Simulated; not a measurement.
## EuCo2Ge2: parallel and opposed starts: cost of one run

PBEsol with U = 6 eV on Eu f; plane-wave spin-polarised DFT, collinear, default PAW files, self-consistent single point. The cell holds 5 atoms.

File input.yaml:

```yaml
crystal:
  lattice:
    - [-1.98628058, 1.98628058, 5.2534941]
    - [1.98628058, -1.98628058, 5.2534941]
    - [1.98628058, 1.98628058, -5.2534941]
  atoms:
    - { symbol: Eu, position: [0.0, 0.0, 0.0], spin: 7.0 }
    - { symbol: Co, position: [0.75, 0.25, 0.5], spin: 2.0 }
    - { symbol: Co, position: [0.25, 0.75, 0.5], spin: 2.0 }
    - { symbol: Ge, position: [0.36384348, 0.36384348, 0.0] }
    - { symbol: Ge, position: [0.63615652, 0.63615652, 0.0] }
magnetization:
  spin_polarized: true
kpoints:
  mp_grid: { grid: [14, 14, 14] }
hamiltonian:
  xc: pbesol
  hubbard:
    sites: [{ species: Eu, l: f, u_eff: 6.0 }]
    projectors: ortho-atomic
scf:
  occupations: { method: fermi_dirac, width: 0.1 }
  lower_state_search: "off"
checkpoint:
  write: ground.run
  compress: false
  write_wavefunctions: false
  write_every: 100000
```

Command:

```
> dft run input.yaml --threads 4 --pin off --max-ram 8192MiB --backend cpu --events-out ev --progress --plain --runs-dir out
```

The cutoff in use is 420 eV. For reference, a run of the same kind (10 atoms, 144 k-points, 108 bands, 3,259 plane waves and two spins; 23 SCF cycles) took 3.7 min and 3.6 GiB on the same hardware.

**Question.** How long does this run take on 4 threads of Arm Neoverse V1, shared host, and how much memory does it need?

A cutoff of 420 eV is a sphere of radius 10.5 Å⁻¹, so a cell of 83 Å³ holds about V·G³/6π² = 1,620 plane waves. Symmetry cuts the 14×14×14 mesh from 2744 to 244 points. The run has 244 k-points, 54 bands, 1,621 plane waves and two spins. Taking the work of a cycle as k-points × spins × bands × plane waves, that is 0.42 times the reference, or 95 s at the reference's 23 cycles. The run needed 22 SCF cycles, which makes it about 91 s. One copy of the wavefunctions takes 0.64 GiB at 16 bytes a coefficient, against 1.5 GiB in the reference; grids, projectors and work arrays come on top. Measured: about 88 s, with a peak of 1.8 GiB. The estimate holds within 25 %.

[Logs and program files are shortened in this print: banners, set-up blocks, solver, clock and traceback lines can be left out without a mark of their own.]

[Logs are printed without paths, hosts, clocks, repeated set-up lines and the standing remarks that a program may print on its own settings, such as how far it seeks lower states.]

[Hosts, paths, dates, database ids (printed as entryN), source tags and the programs' standing remarks are cut or masked in the printed files.]

[Where a cell is said to come from a database of computed structures, the database is the Materials Project.]
